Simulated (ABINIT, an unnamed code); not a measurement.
Planning a run of ABINIT 10.8.3 on NaHO (Cmcm). The input:

```
acell 3*1.0 Angstrom
rprim 
  1.684293693600 -5.451258420600 0.000000000000
  1.684293693600 5.451258420600 0.000000000000
  0.000000000000 0.000000000000 3.353144600000
ntypat 3
znucl 11 1 8
natom 6
typat 1 1 2 2 3 3
xred 
  0.339311000000 0.660689000000 0.250000000000
  0.660689000000 0.339311000000 0.750000000000
  0.041956340000 0.958043660000 0.250000000000
  0.958043660000 0.041956340000 0.750000000000
  0.869525650000 0.130474350000 0.750000000000
  0.130474350000 0.869525650000 0.250000000000
pp_dirpath "pseudos"
pseudos "Na.upf, H.upf, O.upf"
ecut 38
ngkpt 4 4 4
nshiftk 1
shiftk 0 0 0
kptopt 1
chksymbreak 0
istwfk *1
occopt 1
irdwfk 1
optdriver 3
nband 90
ecuteps 5.2
inclvkb 2
awtr 1
symchi 1
indata_prefix "in"
outdata_prefix "out"
tmpdata_prefix "tmp"
fftgw 31
```

```sh
OMP_NUM_THREADS=1 mpirun -n 8 abinit run.abi > log
```

Q: How long will it take on 8 MPI ranks of AMD EPYC 9R45, shared host, and how much memory?

It took 44 s; on shared hardware allow 22 s to 87 s. Peak host memory was 4.1 GiB.

[Paths, hosts, dates, memory and timing lines, banners, echoed tables and standing remarks are left out of the program output.]

[Logs are printed without paths, hosts, clocks, repeated set-up lines and the standing remarks that a program may print on its own settings, such as how far it seeks lower states.]

[Runs of the session that timed out or met a known fault of the program may be left out.]

[Hosts, paths, dates, database ids (printed as entryN), source tags and the programs' standing remarks are cut or masked in the printed files.]

[G0W0 gaps are taken among the corrected bands and points alone; a level outside them can change the order at an edge.]

[Where the unnamed code stands beside ABINIT at settings called matched, ABINIT's density can come from a denser mesh and the files from another edition; pairs whose starting gaps differed by over 0.03 eV were left out, so agreement reads better than it is.]
